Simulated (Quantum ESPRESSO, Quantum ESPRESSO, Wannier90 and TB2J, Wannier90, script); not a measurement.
**VRu: a test of exchange couplings that could not be completed**

Aim: exchange couplings of VRu from a Wannier model, and a test of them on the energies of other orders.

Main program and level: Quantum ESPRESSO, Wannier90 and TB2J; PBE, plane waves, collinear spins.

## Step 1: Starting point

The structure is cubic, space group Pm-3m (No. 221). The conventional cell has a = 2.990 Å, b = 2.990 Å, c = 2.990 Å, α = 90.00°, β = 90.00°, γ = 90.00°. V has 8 Ru at 2.59 Å nearest. Nearest to Ru lie 8 V at 2.59 Å. Farther neighbours are not listed.

The cell is taken from the Crystallography Open Database. 

## Step 2: Collinear state

Isotropic couplings come from the two spin channels of a collinear state, so this run has no spin–orbit coupling. It also sets the energy scale for the windows.

Starting order: parallel moments.

Input file scf.in:

```
&control
  calculation = 'scf', prefix = 'w', outdir = './tmp', pseudo_dir = './pseudo'
/
&system
  ibrav = 0, nat = 2, ntyp = 2
  ecutwfc = 71
  occupations = 'smearing', smearing = 'fd', degauss = 0.003675
  nbnd = 29
  nspin = 2
  starting_magnetization(1) = 0.173
  starting_magnetization(2) = 0.141
/
&electrons
  conv_thr = 1e-09, mixing_beta = 0.1, mixing_mode = 'local-TF', electron_maxstep = 100
/
CELL_PARAMETERS angstrom
 2.99000000 0.00000000 0.00000000
 0.00000000 2.99000000 0.00000000
 0.00000000 0.00000000 2.99000000
ATOMIC_SPECIES
 V 1.0 V.upf
 Ru 1.0 Ru.upf
ATOMIC_POSITIONS crystal
 V 0.50000000 0.50000000 0.50000000
 Ru 0.00000000 0.00000000 0.00000000
K_POINTS automatic
 7 7 7 0 0 0
```

The run is started by

```
> OMP_NUM_THREADS=1 mpirun -n 4 pw.x -nk 4 -in scf.in > scf.out
```

The log of the run:

```text
[excerpt: banner, timings and solver notes left out]
Program PWSCF v.7.5 starts
     bravais-lattice index     =            0
     lattice parameter (alat)  =       5.6503  a.u.
     unit-cell volume          =     180.3890 (a.u.)^3
     number of atoms/cell      =            2
     number of atomic types    =            2
     number of electrons       =        29.00
     number of Kohn-Sham states=           29
     kinetic-energy cutoff     =      71.0000  Ry
     charge density cutoff     =     284.0000  Ry
     scf convergence threshold =      1.0E-09
     mixing beta               =       0.1000
     number of iterations used =            8  local-TF  mixing
     Exchange-correlation= PBE
                           (   1   4   3   4   0   0   0)
     celldm(1)=   5.650281  celldm(2)=   0.000000  celldm(3)=   0.000000
     celldm(4)=   0.000000  celldm(5)=   0.000000  celldm(6)=   0.000000
     crystal axes: (cart. coord. in units of alat)
               a(1) = (   1.000000   0.000000   0.000000 )
               a(2) = (   0.000000   1.000000   0.000000 )
               a(3) = (   0.000000   0.000000   1.000000 )
     reciprocal axes: (cart. coord. in units 2 pi/alat)
               b(1) = (  1.000000  0.000000  0.000000 )
               b(2) = (  0.000000  1.000000  0.000000 )
               b(3) = (  0.000000  0.000000  1.000000 )
     PseudoPot. # 1 for V  read from file:
     ./pseudo/V.upf
     Pseudo is Norm-conserving + core correction, Zval = 13.0
     Generated using ONCVPSP code by D. R. Hamann
     PseudoPot. # 2 for Ru read from file:
     ./pseudo/Ru.upf
     Pseudo is Norm-conserving + core correction, Zval = 16.0
     Generated using ONCVPSP code by D. R. Hamann
     atomic species   valence    mass     pseudopotential
     V                13.00     1.00000     V ( 1.00)
     Ru               16.00     1.00000     Ru( 1.00)
     Starting magnetic structure
     atomic species   magnetization
     V               0.173
     Ru              0.141
     48 Sym. Ops., with inversion, found
   Cartesian axes
     site n.     atom                  positions (alat units)
         1        V      tau(   1) = (   0.5000000   0.5000000   0.5000000  )
         2        Ru     tau(   2) = (   0.0000000   0.0000000   0.0000000  )
     number of k points=    20  Fermi-Dirac smearing, width (Ry)=  0.0037
[... cut ...]
          k = 0.2857 0.2857 0.2857 (  1809 PWs)   bands (ev):
   -52.0986 -43.3589 -22.1541 -22.1522 -22.1522 -17.2201 -17.2201 -17.2160
    16.6205  17.4324  17.4324  17.8363  18.0011  18.0011  22.0109  22.0109
    22.4962  22.4962  24.2097  30.0393  30.0393  31.4768  36.0559  36.0559
    37.6218  42.1135  43.3039  43.3039  43.5480
          k = 0.2857 0.2857 0.4286 (  1817 PWs)   bands (ev):
   -52.0933 -43.3535 -22.2234 -22.1532 -22.1353 -17.2673 -17.2327 -17.2041
    16.4487  17.2002  17.3473  17.9618  18.0372  19.4048  21.7623  21.9055
    22.2521  22.8813  25.6076  27.4858  32.1409  32.2115  34.0713  34.1726
    37.4403  39.4839  44.0527  44.7027  46.0494
          k = 0.2857 0.4286 0.4286 (  1809 PWs)   bands (ev):
   -52.0881 -43.3478 -22.2153 -22.2147 -22.1295 -17.2690 -17.2678 -17.2236
    16.3175  17.1265  17.1419  17.6616  19.5118  19.5583  21.6624  21.7249
    22.5929  22.9311  26.9528  28.0395  30.6564  32.0506  33.1419  34.7137
    35.3160  37.0164  45.9562  46.1274  47.7584
          k = 0.4286 0.4286 0.4286 (  1826 PWs)   bands (ev):
   -52.0831 -43.3424 -22.2000 -22.1951 -22.1951 -17.2845 -17.2845 -17.2759
    16.7406  16.9513  16.9513  19.0686  19.0686  19.1082  21.5734  21.5734
    22.9312  22.9312  28.7086  30.3569  30.3569  31.4853  32.6164  32.9172
    32.9172  34.6905  48.4902  48.6515  48.6515
     the Fermi energy is    21.1385 ev
!    total energy              =    -349.81247466 Ry
     estimated scf accuracy    <          2.2E-10 Ry
     smearing contrib. (-TS)   =      -0.00150970 Ry
     internal energy E=F+TS    =    -349.81096496 Ry
     The total energy is F=E-TS. E is the sum of the following terms:
     one-electron contribution =     -77.29603753 Ry
     hartree contribution      =      57.00567846 Ry
     xc contribution           =     -57.06393309 Ry
     ewald contribution        =    -272.45667280 Ry
     total magnetization       =     0.51 Bohr mag/cell
     absolute magnetization    =     0.68 Bohr mag/cell
     convergence has been achieved in  21 iterations
     XML data file, charge density, pseudopotentials, collected wavefunctions
     Called by init_run:
     Called by electrons:
     Called by c_bands:
     Called by *egterg:
     Called by h_psi:
                                        0.00s GPU  (     577 calls)
     General routines
     Parallel routines
=------------------------------------------------------------------------------=
   JOB DONE.
=------------------------------------------------------------------------------=
=------------------------------------------------------------------------------=
   JOB DONE.
=------------------------------------------------------------------------------=
```

Wall time 9.2 s (4 MPI ranks of Arm Neoverse V2, shared host).

Read from the output:

```yaml
fermi_energy: 21.14 eV
magnetization: 0.51 μB
absolute_magnetization: 0.68 μB
```

Spin moment in the sphere by atom:

```csv
atom,spin moment in the sphere (μB)
V1,0.532
Ru2,-0.079
```

The largest moment ends at 0.53 μB, far under the largest typed one.

## Step 3: Non-self-consistent run

This interface needs every point of a uniform mesh, without symmetry, and many empty states for the outer window.

Input file nscf.in:

```
&control
  calculation = 'nscf', prefix = 'w', outdir = './tmp', pseudo_dir = './pseudo', verbosity = 'low'
/
&system
  ibrav = 0, nat = 2, ntyp = 2
  ecutwfc = 71
  occupations = 'smearing', smearing = 'fd', degauss = 0.003675
  nbnd = 46
  nspin = 2
  starting_magnetization(1) = 0.173
  starting_magnetization(2) = 0.141
  nosym = .true., noinv = .true.
/
&electrons
  conv_thr = 1e-09, mixing_beta = 0.1, mixing_mode = 'local-TF', electron_maxstep = 100, diago_full_acc = .true.
/
CELL_PARAMETERS angstrom
 2.99000000 0.00000000 0.00000000
 0.00000000 2.99000000 0.00000000
 0.00000000 0.00000000 2.99000000
ATOMIC_SPECIES
 V 1.0 V.upf
 Ru 1.0 Ru.upf
ATOMIC_POSITIONS crystal
 V 0.50000000 0.50000000 0.50000000
 Ru 0.00000000 0.00000000 0.00000000
K_POINTS crystal
125
 0.0000000000 0.0000000000 0.0000000000 0.00800000
 0.0000000000 0.0000000000 0.2000000000 0.00800000
 0.0000000000 0.0000000000 0.4000000000 0.00800000
 ... (the rest of the uniform mesh)
```

The run is started by

```
> OMP_NUM_THREADS=1 mpirun -n 4 pw.x -nk 4 -in nscf.in > nscf.out
```

The log of the run:

```text
[excerpt: banner, timings and solver notes left out]
[banner, memory and clock lines left out]
     bravais-lattice index     =            0
     lattice parameter (alat)  =       5.6503  a.u.
     unit-cell volume          =     180.3890 (a.u.)^3
     number of atoms/cell      =            2
     number of atomic types    =            2
     number of electrons       =        29.00
     number of Kohn-Sham states=           46
     kinetic-energy cutoff     =      71.0000  Ry
     charge density cutoff     =     284.0000  Ry
[...]
new r_m :   0.3572 (alat units)  2.0185 (a.u.) for type    2
     The potential is recalculated from file :
     ./tmp/w.save/charge-density
     Starting wfcs are   20 randomized atomic wfcs +   26 random wfcs
     Band Structure Calculation
     End of band structure calculation
     Number of k-points >= 100: set verbosity='high' to print the bands.
     the Fermi energy is    21.1558 ev
     (compare with:    21.1385 eV, computed in scf)
     XML data file, pseudopotentials, collected wavefunctions
                                        0.00s GPU  (    2261 calls)
                                        0.00s GPU  (    2261 calls)
```

Run time: 37 s. Hardware: 4 MPI ranks; 2.4 min of CPU time.

## Step 4: The interface to Wannier90, spin up

Overlaps and projections are written for Wannier90; the same call with spin_component = 'down' serves the other channel.

Input file pw2wan.in:

```
&inputpp
  outdir = './tmp', prefix = 'w', seedname = 'w_up'
  write_mmn = .true., write_amn = .true., spin_component = 'up'
/
```

The run is started by

```
> OMP_NUM_THREADS=1 mpirun -n 4 pw2wannier90.x -in pw2wan.in > pw2wannier90_up.out
```

The log of the run:

```text
[excerpt: banner, timings and solver notes left out]
[banner, memory and clock lines left out]
     Reading nscf_save data
     ./tmp/w.save/
     IMPORTANT: XC functional enforced from input :
     Exchange-correlation= PBE
                           (   1   4   3   4   0   0   0)
     Any further DFT definition will be discarded
     Please, verify this is what you really want
     Reading collected, re-writing distributed wavefunctions
      Spin CASE ( up )
  Wannier mode is: standalone
  -----------------
  *** Reading nnkp
  -----------------
[...]
[... cut ...]
    0.000000    0.000000    0.000000  2  4  1    1.000000
    0.000000    0.000000    0.000000  2  5  1    1.000000
  Reading data about k-point neighbours
  All neighbours are found
  Opening pp-files
  *** Compute  A projections
  Number of local k points =      250
  AMN calculated
  ---------------
  *** Compute  M
  ---------------
  Number of local k points =      250
  MMN calculated
  *** Orbital terms are not computed
  *** SHC terms are not computed
  ----------------
  *** Write bands
  ----------------
  *** Plot info is not printed
  *** Parity info is not printed
  ------------
  *** Stop pp
  ------------
     Internal routines:
     Internal routines:
```

Wall time 12 s (4 MPI ranks).

## Step 5: Wannier90, spin up

Wannier90 first disentangles the subspace, then fixes the gauge.

Input file w_up.win:

```
num_wann = 18
num_bands = 38
exclude_bands = 1-8
dis_win_max = 69.84
dis_froz_max = 24.14
dis_num_iter = 200
dis_conv_tol = 1e-7
dis_mix_ratio = 0.8
num_iter = 100
conv_tol = 1e-6
conv_window = 4
num_print_cycles = 50
guiding_centres = true
write_hr = true
write_xyz = true
begin projections
f=0.500000,0.500000,0.500000:s;p;d
f=0.000000,0.000000,0.000000:s;p;d
end projections
begin unit_cell_cart
ang
 2.99000000 0.00000000 0.00000000
 0.00000000 2.99000000 0.00000000
 0.00000000 0.00000000 2.99000000
end unit_cell_cart
begin atoms_frac
V 0.50000000 0.50000000 0.50000000
Ru 0.00000000 0.00000000 0.00000000
end atoms_frac
mp_grid = 5 5 5
begin kpoints
 0.0000000000 0.0000000000 0.0000000000
 0.0000000000 0.0000000000 0.2000000000
 0.0000000000 0.0000000000 0.4000000000
 ... (the rest of the uniform mesh)
end kpoints
```

The run is started by

```
> OMP_NUM_THREADS=1 mpirun -n 4 wannier90.x w_up > wannier90_up.out
```

The log of the run:

```text
[excerpt: banners, tables of k-points and intermediate centres left out]
                                    SYSTEM
                                    ------
                              Lattice Vectors (Ang)
                    a_1     2.990000   0.000000   0.000000
                    a_2     0.000000   2.990000   0.000000
                    a_3     0.000000   0.000000   2.990000
                   Unit Cell Volume:      26.73090  (Ang^3)
                        Reciprocal-Space Vectors (Ang^-1)
                    b_1     2.101400   0.000000   0.000000
[...]
 All done: wannier90 exiting
```

Numbers from this step:

| Quantity | Value |
| --- | --- |
| gauge-invariant spread | 12.89 Å² |
| diagonal spread | 0.004263 Å² |
| off-diagonal spread | 3.319 Å² |
| total spread | 16.21 Å² |

Interpolated by postw90 (geninterp) along a path through the zone, the model misses the run's bands near the Fermi energy by 10 meV r.m.s. (62 meV at most).

## Step 6: Subspace and localisation, spin down

w_dn.win is the same file as w_up.win; the overlaps are those of the other spin channel.

The run is started by

```
> OMP_NUM_THREADS=1 mpirun -n 4 wannier90.x w_dn > wannier90_dn.out
```

The log of the run:

```text
[excerpt: banners, tables of k-points and intermediate centres left out]
                                    SYSTEM
                                    ------
                              Lattice Vectors (Ang)
                    a_1     2.990000   0.000000   0.000000
                    a_2     0.000000   2.990000   0.000000
                    a_3     0.000000   0.000000   2.990000
                   Unit Cell Volume:      26.73090  (Ang^3)
                        Reciprocal-Space Vectors (Ang^-1)
                    b_1     2.101400   0.000000   0.000000
[...]
 All done: wannier90 exiting
```

This step gave:

```
gauge-invariant spread : 12.93 Å²
diagonal spread        : 0.001201 Å²
off-diagonal spread    : 2.505 Å²
total spread           : 15.44 Å²
```

Interpolated by postw90 (geninterp) along a path through the zone, the model misses the run's bands near the Fermi energy by 11 meV r.m.s. (72 meV at most).

(Continued in part 2 of 2.)

[Logs and program files are shortened in this print: banners, set-up blocks, solver, clock and traceback lines can be left out without a mark of their own.]

[Logs are printed without paths, hosts, clocks, repeated set-up lines and the standing remarks that a program may print on its own settings, such as how far it seeks lower states.]

[Hosts, paths, dates, database ids (printed as entryN), source tags and the programs' standing remarks are cut or masked in the printed files.]

[Where a cell is said to come from a database of computed structures, the database is the Materials Project.]

[Lattice constants of own cells that a recipe calls measured were typed without a cited source.]
